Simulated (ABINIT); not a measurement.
# SnS2 (Berndtite-2T): G0W0 with ABINIT, start to end, part 3 of 3

Wanted: ground state, empty states, screening and self-energy for SnS2 (Berndtite-2T).

ABINIT 10.8.3; LDA and many-body steps on it, plane waves. Known limits of the many-body steps: not at the basis limit; no spin-orbit coupling; coarse k mesh.

So far. Step 3 (Bands along the symmetry lines): The gap is 1.228 eV, −0.048 eV from the run before at this level. Step 4 (Empty states on the mesh, 3×3×2 mesh, 176 bands): On this mesh the gap is 1.718 eV. The earlier step found 1.276 eV, so this mesh misses an edge.

The database entry behind the starting cell differs from later determinations by our own check (c about 0.5 % short), so it need not match the best structure at ambient conditions.

## Step 5: Screening, 3×3×2 mesh, 160 bands, screening to 130.6 eV

The RPA dielectric matrix is built and inverted for each q.

This step: RPA screening on LDA, plane waves, norm-conserving pseudopotentials.

File run.abi:

```
acell 3*1.0 Angstrom
rprim 
  3.639000000016 -0.000000000004 0.000000000000
  -1.819500000005 3.151466444388 0.000000000000
  0.000000000000 0.000000000000 5.868000000000
ntypat 2
znucl 50 16
natom 3
typat 1 2 2
xred 
  0.000000000000 0.000000000000 0.000000000000
  0.333333333333 0.666666666667 0.250000000000
  0.666666666667 0.333333333333 0.750000000000
pp_dirpath "pseudos"
pseudos "Sn.upf, S.upf"
ecut 38
ngkpt 3 3 2
nshiftk 1
shiftk 0 0 0
kptopt 1
chksymbreak 0
istwfk *1
occopt 1
irdwfk 1
optdriver 3
nband 160
ecuteps 4.8
inclvkb 2
awtr 1
symchi 1
indata_prefix "in"
outdata_prefix "out"
tmpdata_prefix "tmp"
```

Run with:

```bash
OMP_NUM_THREADS=1 mpirun -n 4 abinit run.abi > log
```

Numbers of over 12 decimals in the logs are rounded to 6 here.

The log of the run:

```text
.Version 10.8.3 of ABINIT. v10.8.2 released Aug 2026.

 Symmetries : space group P-3 m 1 (#164); Bravais hP (primitive hexag.)
[... echo of the input left out ...]
== DATASET  1 ==================================================================
-   mpi_nproc: 4, omp_nthreads: 1 (-1 if OMP is not activated)

--- !DatasetInfo
iteration_state: {dtset: 1, }
dimensions: {natom: 3, nkpt: 6, mband: 160, nsppol: 1, nspinor: 1, nspden: 1, mpw: 5155, }
cutoff_energies: {ecut:  38.0, pawecutdg:  -1.0, }
electrons: {nelect:   3.40000000E+01, charge:   0.00000000E+00, occopt:   1.00000000E+00, tsmear:   1.00000000E-02, }

 SCREENING: Calculation of the susceptibility and dielectric matrices

 Based on a program developped by R.W. Godby, V. Olevano, G. Onida, and L. Reining.
 Incorporated in ABINIT by V. Olevano, G.-M. Rignanese, and M. Torrent.
.Using double precision arithmetic ; gwpc =  8

[... cell and pseudopotentials left out ...]
--------------------------------------------------------------------------------

 ==== K-mesh for the wavefunctions ====
 Number of points in the irreducible wedge :     6
[... list of points left out ...]
 Together with 12 symmetry operations and time-reversal symmetry
 yields    18 points in the full Brillouin Zone.

 ==== Q-mesh for the screening function ====
 Number of points in the irreducible wedge :     6
[... list of points left out ...]
 Together with 12 symmetry operations and time-reversal symmetry
 yields    18 points in the full Brillouin Zone.

 setmesh: FFT mesh size selected  =    24x   24x   45
          total number of points  =        25920

 vcoul_init : cutoff-mode = AUXILIARY_FUNCTION
 q-points for optical limit:   1
     1)      0.000010    0.000020    0.000030

- screening: taking advantage of time-reversal symmetry
- Maximum band index for partially occupied states nbvw = 17
- Remaining bands to be divided among processors   nbcw = 143
- Number of bands treated by each node ~35

 Number of electrons calculated from density =   34.0000; Expected =   34.0000
 average of density, n =  0.074868
 r_s =    1.4719
 omega_plasma =   26.3939 [eV]

 calculating chi0 at frequencies [eV] :
  1    0.000000E+00    0.000000E+00
  2    0.000000E+00    2.639395E+01

--------------------------------------------------------------------------------
  q-point number  1        q = ( 0.000000, 0.000000, 0.000000) [r.l.u.]
--------------------------------------------------------------------------------
[... chi0 elements left out ...]
 For q-point:  0.000010 0.000020 0.000030
  dielectric constant =  12.7728
  dielectric constant without local fields =  14.7443

  Average fulfillment of the sum rule on Im[epsilon] for q-point    1 :     70.64  [%]
[... wings left out ...]
  q-point number  2        q = ( 0.333333, 0.000000, 0.000000) [r.l.u.]
--------------------------------------------------------------------------------
[... chi0 elements left out ...]
  Average fulfillment of the sum rule on Im[epsilon] for q-point    2 :     74.73  [%]

 [... 4 further q-points ...]
```

Run time: 31 s. Hardware: 4 MPI ranks of Arm Neoverse V1, shared host; peak memory 0.94 GiB.

This step gave:

| Quantity | Value |
| --- | --- |
| ε∞ with local fields, on this mesh, along the program's q direction | 12.77 |
| the same without local fields | 14.74 |
| plasma frequency | 26.39 eV |
| plane waves in the screening matrix | 245 |

Local fields lower ε∞ by 13 %. On a Γ-centred mesh this coarse the value itself is usually too large, while a short band sum pulls it down.

## Step 6: Self-energy, 3×3×2 mesh, 160 bands, screening to 130.6 eV

The self-energy is evaluated for the states that the input lists, and the levels follow from it, in one-shot runs by the linearised quasiparticle equation.

This step: G0W0 on LDA, plane waves, norm-conserving pseudopotentials.

Edit run.abi of step 5 so:

```diff
@@ -24,8 +24,25 @@
 irdwfk 1
-optdriver 3
+optdriver 4
 nband 160
+gwcalctyp 0
+ecutsigx 38
+symsigma 1
+nkptgw 6
+kptgw 
+  0.0000000000 0.0000000000 0.0000000000
+  0.3333333333 0.0000000000 0.0000000000
+  0.3333333333 0.3333333333 0.0000000000
+  0.0000000000 0.0000000000 0.5000000000
+  0.3333333333 0.0000000000 0.5000000000
+  0.3333333333 0.3333333333 0.5000000000
+bdgw 
+  12 21
+  12 21
+  12 21
+  12 21
+  12 21
+  12 21
 ecuteps 4.8
-inclvkb 2
-awtr 1
-symchi 1
+irdscr 1
+ppmodel 1
 indata_prefix "in"
```

The log of the run:

```text
.Version 10.8.3 of ABINIT. v10.8.2 released Aug 2026.

 Symmetries : space group P-3 m 1 (#164); Bravais hP (primitive hexag.)
[... echo of the input left out ...]
== DATASET  1 ==================================================================
-   mpi_nproc: 4, omp_nthreads: 1 (-1 if OMP is not activated)

--- !DatasetInfo
iteration_state: {dtset: 1, }
dimensions: {natom: 3, nkpt: 6, mband: 160, nsppol: 1, nspinor: 1, nspden: 1, mpw: 5155, }
cutoff_energies: {ecut:  38.0, pawecutdg:  -1.0, }
electrons: {nelect:   3.40000000E+01, charge:   0.00000000E+00, occopt:   1.00000000E+00, tsmear:   1.00000000E-02, }

 SIGMA: Calculation of the GW corrections

 Based on a program developped by R.W. Godby, V. Olevano, G. Onida, and L. Reining.
 Incorporated in ABINIT by V. Olevano, G.-M. Rignanese, and M. Torrent.
.Using double precision arithmetic ; gwpc =  8

[... cell and pseudopotentials left out ...]
--------------------------------------------------------------------------------

 ==== K-mesh for the wavefunctions ====
 Number of points in the irreducible wedge :     6
[... list of points left out ...]
 Together with 12 symmetry operations and time-reversal symmetry
 yields    18 points in the full Brillouin Zone.

 ==== Q-mesh for screening function ====
 Number of points in the irreducible wedge :     6
[... list of points left out ...]
 Together with 12 symmetry operations and time-reversal symmetry
 yields    18 points in the full Brillouin Zone.

 vcoul_init : cutoff-mode = AUXILIARY_FUNCTION
 q-points for optical limit:   1
     1)      0.000010    0.000020    0.000030
 setmesh: FFT mesh size selected  =    36x   36x   64
          total number of points  =        82944

 Number of electrons calculated from density =   34.0000; Expected =   34.0000
 average of density, n =  0.074868
 r_s =    1.4719
 omega_plasma =   26.3939 [eV]

 === KS Band Gaps ===
  >>>> For spin  1
   Minimum direct gap =   1.7180 [eV], located at k-point      :   0.0000  0.0000  0.0000
   Fundamental gap    =   1.7180 [eV], Top of valence bands at :   0.0000  0.0000  0.0000
                                       Bottom of conduction at :   0.0000  0.0000  0.0000
 SIGMA fundamental parameters:
 PLASMON POLE MODEL  1
 number of plane-waves for SigmaX                 5155
 number of plane-waves for SigmaC and W            245
 number of plane-waves for wavefunctions          5155
 number of bands                                   160
 number of independent spin polarizations            1
 number of spinorial components                      1
 number of k-points in IBZ                           6
 number of q-points in IBZ                           6
 number of symmetry operations                      12
 number of k-points in BZ                           18
 number of q-points in BZ                           18
 number of frequencies for dSigma/dE                 9
 frequency step for dSigma/dE [eV]                0.25
 number of omega for Sigma on real axis              0
 max omega for Sigma on real axis  [eV]           0.00
 zcut for avoiding poles [eV]                     0.10

 EPSILON^-1 parameters (SCR file):
 dimension of the eps^-1 matrix on file            245
 dimension of the eps^-1 matrix used               245
 number of plane-waves for wavefunctions          5155
 number of bands                                   160
 number of q-points in IBZ                           6
 number of frequencies                               2
 number of real frequencies                          1
 number of imag frequencies                          1

 matrix elements of self-energy operator (all in [eV])

 Perturbative Calculation

--- !SelfEnergy_ee
iteration_state: {dtset: 1, }
kpoint     : [   0.000,    0.000,    0.000, ]
spin       : 1
KS_gap     :    1.718
QP_gap     :    2.845
Delta_QP_KS:    1.127
data: !SigmaeeData |
     Band     E0 <VxcDFT>   SigX SigC(E0)      Z dSigC/dE  Sig(E)    E-E0       E
       12  -1.106 -12.623 -16.854   3.861   0.730  -0.369 -12.893  -0.270  -1.376
       13   4.002 -13.478 -16.274   2.167   0.770  -0.298 -13.963  -0.485   3.517
       14   4.002 -13.478 -16.274   2.167   0.770  -0.298 -13.963  -0.485   3.517
       15   4.298 -13.575 -16.272   2.052   0.768  -0.303 -14.070  -0.495   3.803
       16   4.298 -13.575 -16.272   2.052   0.768  -0.303 -14.070  -0.495   3.803
       17   4.679 -13.408 -16.030   1.946   0.770  -0.299 -13.929  -0.521   4.158
       18   6.397 -13.337  -8.914  -3.661   0.795  -0.258 -12.731   0.606   7.003
       19   8.122 -11.336  -6.319  -4.280   0.806  -0.240 -10.742   0.595   8.716
       20   9.944 -12.749  -7.314  -4.515   0.798  -0.254 -12.016   0.733  10.676
       21   9.944 -12.749  -7.314  -4.515   0.798  -0.254 -12.016   0.733  10.676

--- !SelfEnergy_ee
iteration_state: {dtset: 1, }
kpoint     : [   0.333,    0.000,    0.000, ]
spin       : 1
KS_gap     :    2.190
QP_gap     :    3.236
Delta_QP_KS:    1.046
data: !SigmaeeData |
     Band     E0 <VxcDFT>   SigX SigC(E0)      Z dSigC/dE  Sig(E)    E-E0       E
[...]
--- !SelfEnergy_ee
iteration_state: {dtset: 1, }
kpoint     : [   0.333,    0.333,    0.000, ]
spin       : 1
KS_gap     :    3.328
QP_gap     :    4.372
Delta_QP_KS:    1.043
data: !SigmaeeData |
     Band     E0 <VxcDFT>   SigX SigC(E0)      Z dSigC/dE  Sig(E)    E-E0       E
[...]
--- !SelfEnergy_ee
iteration_state: {dtset: 1, }
kpoint     : [   0.000,    0.000,    0.500, ]
spin       : 1
KS_gap     :    3.188
QP_gap     :    4.301
Delta_QP_KS:    1.113
data: !SigmaeeData |
     Band     E0 <VxcDFT>   SigX SigC(E0)      Z dSigC/dE  Sig(E)    E-E0       E
[...]
--- !SelfEnergy_ee
iteration_state: {dtset: 1, }
kpoint     : [   0.333,    0.000,    0.500, ]
spin       : 1
KS_gap     :    2.279
QP_gap     :    3.321
Delta_QP_KS:    1.043
data: !SigmaeeData |
     Band     E0 <VxcDFT>   SigX SigC(E0)      Z dSigC/dE  Sig(E)    E-E0       E
[...]
--- !SelfEnergy_ee
iteration_state: {dtset: 1, }
kpoint     : [   0.333,    0.333,    0.500, ]
spin       : 1
KS_gap     :    3.307
QP_gap     :    4.396
Delta_QP_KS:    1.089
data: !SigmaeeData |
     Band     E0 <VxcDFT>   SigX SigC(E0)      Z dSigC/dE  Sig(E)    E-E0       E
[...]
17   4.315 -13.293 -15.948   1.983   0.770  -0.299 -13.811  -0.517   3.797
       18   7.621 -14.040  -9.684  -3.625   0.782  -0.278 -13.468   0.572   8.193
       19   9.846 -11.348  -6.382  -4.322   0.802  -0.247 -10.832   0.516  10.363
       20   9.846 -11.348  -6.382  -4.322   0.802  -0.247 -10.832   0.516  10.363
       21  11.570 -12.190  -6.504  -4.858   0.775  -0.291 -11.548   0.642  12.212

 New Fermi energy :        2.039628E-01 Ha ,    5.550109E+00 eV

 === QP Band Gaps ===
  >>>> For spin  1
   Minimum direct gap =   2.8449 [eV], located at k-point      :   0.0000  0.0000  0.0000
   Fundamental gap    =   2.7838 [eV], Top of valence bands at :   0.0000  0.0000  0.0000
                                       Bottom of conduction at :   0.3333  0.0000  0.5000

== END DATASET(S) ==============================================================
================================================================================

 -outvars: echo values of variables after computation  --------
           etotal      0.0000000000E+00
            nband         160
             nkpt           6
          spgroup         164
 [... the other variables as echoed above ...]

 Calculation completed.
```

The job ended after 69 s (4 MPI ranks; peak memory 0.93 GiB).

Numbers from this step:

```
G0W0 gap on the mesh                         : 2.784 eV
starting gap on the mesh                     : 1.718 eV
k of the valence top                         : 0, 0, 0
k of the conduction bottom                   : 0.3333, 0, 0.5
Z at the valence top                         : 0.77
Z at the conduction bottom                   : 0.793
least direct G0W0 gap on the computed points : 2.845 eV
```

The gap on the mesh goes from 1.72 eV to 2.78 eV, a correction of +1.07 eV. The start differs from the 1.28 eV found before because the two sample other k points.

Limits: finite bands, cutoff and mesh; no spin-orbit coupling; coarse k mesh. v1 is the top filled band, c1 the lowest empty one. Levels before and after the correction, in eV, zero at the valence-band top of each column:

```csv
,conduction bottom,valence top
Kohn-Sham,1.72,0.00
G0W0,2.78,0.00
```

```csv
,level,energy (eV)
Kohn-Sham,Γ v3-v2,-0.381
Kohn-Sham,Γ v1,0.000
Kohn-Sham,Γ c1,1.718
Kohn-Sham,Γ c2,3.443
Kohn-Sham,Γ c3,5.265
Kohn-Sham,(0.333 0 0.5) v3,-1.839
Kohn-Sham,(0.333 0 0.5) v2,-1.115
Kohn-Sham,(0.333 0 0.5) v1,-0.549
Kohn-Sham,(0.333 0 0.5) c1,1.729
Kohn-Sham,(0.333 0 0.5) c2,4.772
Kohn-Sham,(0.333 0 0.5) c3,5.896
G0W0,Γ v3-v2,-0.355
G0W0,Γ v1,0.000
G0W0,Γ c1,2.845
G0W0,Γ c2,4.558
G0W0,Γ c3,6.518
G0W0,(0.333 0 0.5) v3,-1.799
G0W0,(0.333 0 0.5) v2,-1.108
G0W0,(0.333 0 0.5) v1,-0.537
G0W0,(0.333 0 0.5) c1,2.784
G0W0,(0.333 0 0.5) c2,5.809
G0W0,(0.333 0 0.5) c3,6.971
```

## Step 7: Where the time went

Times are wall times on 4 MPI ranks of Arm Neoverse V1, shared host, good to a factor of about two.

```csv
step,time,share,memory (GiB)
ground state,26 s,11 %,0.35
bands along the symmetry lines,37 s,16 %,0.42
empty states on the mesh,64 s,28 %,0.38
screening,31 s,14 %,0.94
self-energy,69 s,30 %,0.93
```

## Step 8: What came out

| Property | Result |
| --- | --- |
| LDA gap | 1.23 eV, indirect |
| G0W0 gap on the mesh | 2.78 eV |
| G0W0 gap over the zone (rigid shift) | 2.29 eV |
| GW settings | 3×3×2 mesh, 160 bands, screening to 130.6 eV, Godby-Needs plasmon pole |
| known limits | not at the basis limit; no spin-orbit coupling; coarse k mesh |

G0W0 moves the gap on the mesh from 1.72 eV to 2.78 eV (+1.07 eV), with Z of 0.77 and 0.79 at the edges. The mesh misses the band edges by 0.49 eV in all; a rigid shift gives 2.29 eV for the zone. Local fields lower the RPA ε∞ on this mesh from 14.74 to 12.77; a Γ-centred mesh this coarse tends to raise both, most where the direct gap is narrow, while a short band sum lowers them. Bands and cutoff are finite, so the gap is not at the basis limit. The miss can reach some tenths of an eV and take either sign; the mesh is an error of its own. A denser mesh or path gives a starting gap of 1.23 eV: the GW mesh misses a band edge, so its gaps are not the fundamental one. The 3×3×2 mesh is coarse for this cell, which bears on the long-range parts of exchange and screening. The many-body steps are scalar-relativistic: spin-orbit coupling is not in them.

[Paths, hosts, dates, memory and timing lines, banners, echoed tables and standing remarks are left out of the program output.]

[Logs are printed without paths, hosts, clocks, repeated set-up lines and the standing remarks that a program may print on its own settings, such as how far it seeks lower states.]

[Runs of the session that timed out or met a known fault of the program may be left out.]

[Hosts, paths, dates, database ids (printed as entryN), source tags and the programs' standing remarks are cut or masked in the printed files.]

[G0W0 gaps are taken among the corrected bands and points alone; a level outside them can change the order at an edge.]

[Where the unnamed code stands beside ABINIT at settings called matched, ABINIT's density can come from a denser mesh and the files from another edition; pairs whose starting gaps differed by over 0.03 eV were left out, so agreement reads better than it is.]
